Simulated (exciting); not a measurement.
## Sr L₃-edge absorption of SrAs2O6, all-electron BSE

How far do the exchange and direct terms reshape the Sr L₃ edge of SrAs2O6?

Calculated with exciting sodium; X-ray absorption, core-level Bethe-Salpeter equation, exchange and statically screened direct term, Tamm-Dancoff, all-electron LAPW+lo LDA.

### 1. Starting point

It takes space group P-31m (No. 162, trigonal). Conventional cell: a = 4.879 Å, b = 4.879 Å, c = 5.451 Å, α = 90.00°, β = 90.00°, γ = 120.00°. Sr has 6 O at 2.52 Å nearest. Nearest to As lie 6 O at 1.84 Å. O has 2 As at 1.84 Å and 1 Sr at 2.52 Å nearest. Farther neighbours and most contacts between anions are not listed.

Coordinates:

```xyz
9
Lattice="4.8785 0.0000 0.0000 -2.4393 4.2249 0.0000 0.0000 0.0000 5.4511" Properties=species:S:1:pos:R:3 pbc="T T T"
Sr    0.0000    0.0000    0.0000
As    2.4393    1.4083    2.7255
As    0.0000    2.8166    2.7255
O     3.0073    0.0000    3.7645
O     1.8712    0.0000    1.6866
O     1.5037    2.6044    1.6866
O     0.9356    1.6205    3.7645
O    -0.9356    1.6205    1.6866
O    -1.5037    2.6044    3.7645
```

Differences between curves are given as r.m.s. difference over r.m.s. height.

### 2. Ground state

The species files are the program's own, with muffin-tin radii set in the input.

File input.xml:

```
<input>
  <title>SrAs2O6</title>
  <structure speciespath="." autormt="false" epslat="1.0e-5">
    <crystal>
      <basevect>9.2190370076 0.0000000000 0.0000000000</basevect>
      <basevect>-4.6095185038 7.9839202471 0.0000000000</basevect>
      <basevect>0.0000000000 0.0000000000 10.3010368865</basevect>
    </crystal>
    <species speciesfile="Sr.xml" rmt="2.151">
      <atom coord="0.0000000000 0.0000000000 0.0000000000"/>
    </species>
    <species speciesfile="As.xml" rmt="1.955">
      <atom coord="0.6666666667 0.3333333333 0.5000000000"/>
      <atom coord="0.3333333333 0.6666666667 0.5000000000"/>
    </species>
    <species speciesfile="O.xml" rmt="1.418">
      <atom coord="0.6164458800 0.0000000000 0.6905996400"/>
      <atom coord="0.3835541200 0.0000000000 0.3094003600"/>
      <atom coord="0.6164458800 0.6164458800 0.3094003600"/>
      <atom coord="0.3835541200 0.3835541200 0.6905996400"/>
      <atom coord="0.0000000000 0.3835541200 0.3094003600"/>
      <atom coord="0.0000000000 0.6164458800 0.6905996400"/>
    </species>
  </structure>
  <groundstate do="fromscratch" xctype="LDA_PW" ngridk="3 3 3" rgkmax="6.5" gmaxvr="14" nempty="8" swidth="0.001" maxscl="100" epsengy="1e-5"/>
</input>
```

The run is started by

```console
$ OMP_NUM_THREADS=1 mpirun -n 2 exciting
```

Output:

```text
EXCITING SODIUM started
********************************************************************************
* Ground-state run starting from atomic densities                              *
********************************************************************************
+ Starting initialization                                                      +
 Lattice vectors (cartesian) :
      9.2190370076      0.0000000000      0.0000000000
     -4.6095185038      7.9839202471      0.0000000000
      0.0000000000      0.0000000000     10.3010368865
 Reciprocal lattice vectors (cartesian) :
      0.6815446453      0.3934899844     -0.0000000000
      0.0000000000      0.7869799688      0.0000000000
      0.0000000000     -0.0000000000      0.6099565875
 Unit cell volume                           :     758.1980981568
 Brillouin zone volume                      :       0.3271575253
 Species :    1 (Sr)
     parameters loaded from                 :    Sr.xml
     name                                   :    strontium
     nuclear charge                         :     -38.00000000
     electronic charge                      :      38.00000000
     atomic mass                            :  159721.48900000
     muffin-tin radius                      :       2.15100000
     # of radial points in muffin-tin       :     400
     atomic positions (lattice) :
       1 :   0.00000000  0.00000000  0.00000000
 Species :    2 (As)
     parameters loaded from                 :    As.xml
     name                                   :    arsenic
     nuclear charge                         :     -33.00000000
     electronic charge                      :      33.00000000
     atomic mass                            :  136573.72190000
     muffin-tin radius                      :       1.95500000
     # of radial points in muffin-tin       :     350
     atomic positions (lattice) :
       1 :   0.66666667  0.33333333  0.50000000
       2 :   0.33333333  0.66666667  0.50000000
 Species :    3 (O)
     parameters loaded from                 :    O.xml
     name                                   :    oxygen
     nuclear charge                         :      -8.00000000
     electronic charge                      :       8.00000000
     atomic mass                            :   29165.12203000
     muffin-tin radius                      :       1.41800000
     # of radial points in muffin-tin       :     250
     atomic positions (lattice) :
       1 :   0.61644588  0.00000000  0.69059964
       2 :   0.38355412  0.00000000  0.30940036
       3 :   0.61644588  0.61644588  0.30940036
       4 :   0.38355412  0.38355412  0.69059964
       5 :   0.00000000  0.38355412  0.30940036
       6 :   0.00000000  0.61644588  0.69059964
 Total number of atoms per unit cell        :       9
 Spin treatment                             :    spin-unpolarised
 Number of Bravais lattice symmetries       :      24
 Number of crystal symmetries               :      12
 k-point grid                               :       3    3    3
 Total number of k-points                   :       7
 k-point set is reduced with crystal symmetries
 R^MT_min * |G+k|_max (rgkmax)              :       6.50000000
 Species with R^MT_min                      :       3 (O)
 Maximum |G+k| for APW functions            :       4.58392102
 Maximum |G| for potential and density      :      14.00000000
 G-vector grid sizes                        :      45    45    48
 Total number of G-vectors                  :   35115
 Maximum angular momentum used for
     APW functions                          :       8
     computing H and O matrix elements      :       8
     potential and density                  :       8
     inner part of muffin-tin               :       2
 Total nuclear charge                       :    -152.00000000
 Total electronic charge                    :     152.00000000
 Total core charge                          :      76.00000000
 Total valence charge                       :      76.00000000
 Number of empty states                     :       8
 Total number of valence states             :      47
 Maximum Hamiltonian size                   :    1299
 Maximum number of plane-waves              :    1239
 Total number of local-orbitals             :      60
 Exchange-correlation type                  :       3
     Perdew-Wang, Phys. Rev. B 45, 13244 (1992)
 Smearing scheme                            :    Gaussian
 Smearing width                             :       0.00100000
 Using multisecant Broyden potential mixing
+ Ending initialization                                                        +
********************************************************************************
* Groundstate module started                                                   *
********************************************************************************
 Output level for this task is set to normal
+ Self-consistent loop started                                                 +
 Density and potential initialised from atomic data
+ SCF iteration number :    1                                                  +
 Total energy                               :     -8133.43215421
 _______________________________________________________________
 Fermi energy                               :         0.15185384
 Kinetic energy                             :      8343.81341488
 Coulomb energy                             :    -16164.38081617
 Exchange energy                            :      -299.97895579
 Correlation energy                         :       -12.88579713
 DOS at Fermi energy (states/Ha/cell)       :         0.00000000
 Electron charges :
     core                                   :        76.00000000
     core leakage                           :         0.00503379
     valence                                :        76.00000000
     interstitial                           :        15.57145242
     charge in muffin-tin spheres :
                  atom     1    Sr          :        35.08874188
                  atom     2    As          :        29.72187734
                  atom     3    As          :        29.72187734
                  atom     4     O          :         6.98267517
                  atom     5     O          :         6.98267517
                  atom     6     O          :         6.98267517
                  atom     7     O          :         6.98267517
                  atom     8     O          :         6.98267517
                  atom     9     O          :         6.98267517
     total charge in muffin-tins            :       136.42854758
     total charge                           :       152.00000000
 Estimated fundamental gap                  :         0.19779252
        valence-band maximum at    2      0.3333  0.0000  0.0000
     conduction-band minimum at    1      0.0000  0.0000  0.0000
[... further iterations ...]
| Convergence targets achieved. Performing final SCF iteration                 +
 Total energy                               :     -8141.35860748
 _______________________________________________________________
 Fermi energy                               :         0.20231054
 Kinetic energy                             :      8333.08169912
 Coulomb energy                             :    -16162.56907165
 Exchange energy                            :      -299.02895577
 Correlation energy                         :       -12.84227919
 DOS at Fermi energy (states/Ha/cell)       :         0.00000000
 Electron charges :
     core                                   :        76.00000000
     core leakage                           :         0.00481570
     valence                                :        76.00000000
     interstitial                           :        16.89067543
     charge in muffin-tin spheres :
                  atom     1    Sr          :        35.14407994
                  atom     2    As          :        30.22228213
                  atom     3    As          :        30.22228213
                  atom     4     O          :         6.58678006
                  atom     5     O          :         6.58678006
                  atom     6     O          :         6.58678006
                  atom     7     O          :         6.58678006
                  atom     8     O          :         6.58678006
                  atom     9     O          :         6.58678006
     total charge in muffin-tins            :       135.10932457
     total charge                           :       152.00000000
 Estimated fundamental gap                  :         0.13268300
        valence-band maximum at    2      0.3333  0.0000  0.0000
     conduction-band minimum at    1      0.0000  0.0000  0.0000
+ Self-consistent loop stopped                                                 +
 STATE.OUT is written
********************************************************************************
* Groundstate module stopped                                                   *
********************************************************************************
 Total time spent (seconds)                 :       251.82
- CAUTION! Warnings have been written in file WARNING.OUT !                    -
| EXCITING SODIUM stopped                                                      =
```

Elapsed: 4.2 min, on 2 MPI ranks of Arm Neoverse V2, shared host.

The warnings file holds hints only, no warning.

The mesh shows a gap of 3.61 eV. Core levels (Dirac, from the valence top):

| atom | level | energy (eV) |
| --- | --- | --- |
| Sr | 2s1/2 | -2144.2 |
| Sr | 2p1/2 | -1952.1 |
| Sr | 2p3/2 | -1883.8 |
| Sr | 3s1/2 | -322.8 |
| Sr | 3p1/2 | -253.0 |
| Sr | 3p3/2 | -242.5 |
| Sr | 3d3/2 | -119.5 |
| Sr | 3d5/2 | -117.7 |

### 3. A richer basis for the empty states

Each species file gets more local orbitals, built from u and its energy derivative at 0.15 Ha and u at 0.9 Ha.

input.xml is that of step 2.

File SPECIES.xml, added lines:

```
<lo l="L">  <!-- L = 0, 1, 2 -->
  <wf matchingOrder="0" trialEnergy="0.1500" searchE="false"/>
  <wf matchingOrder="1" trialEnergy="0.1500" searchE="false"/>
  <wf matchingOrder="0" trialEnergy="0.9000" searchE="false"/>
</lo>
```

The run is started by

```console
$ OMP_NUM_THREADS=1 mpirun -n 2 exciting
```

Output:

```text
EXCITING SODIUM started
********************************************************************************
* Ground-state run starting from atomic densities                              *
********************************************************************************
+ Starting initialization                                                      +
[... lattice and species ...]
 Spin treatment                             :    spin-unpolarised
 Number of Bravais lattice symmetries       :      24
[...]
+ Self-consistent loop stopped                                                 +
 STATE.OUT is written
********************************************************************************
* Groundstate module stopped                                                   *
********************************************************************************
 Total time spent (seconds)                 :       247.77
- CAUTION! Warnings have been written in file WARNING.OUT !                    -
| EXCITING SODIUM stopped                                                      =
[key lines of the parts left out:]
Total energy                               :     -8141.36420871
Fermi energy                               :         0.20297846
```

Wall time 4.2 min (2 MPI ranks).

Against the first ground state the total energy moves by -17 meV an atom and the gap by 0.01 eV.

(Continued in part 2 of 3.)

[Banner, clock and machine lines of the logs are left out without a mark of their own.]

[Logs are printed without paths, hosts, clocks, repeated set-up lines and the standing remarks that a program may print on its own settings, such as how far it seeks lower states.]

[Hosts, paths, dates, database ids (printed as entryN), source tags and the programs' standing remarks are cut or masked in the printed files.]
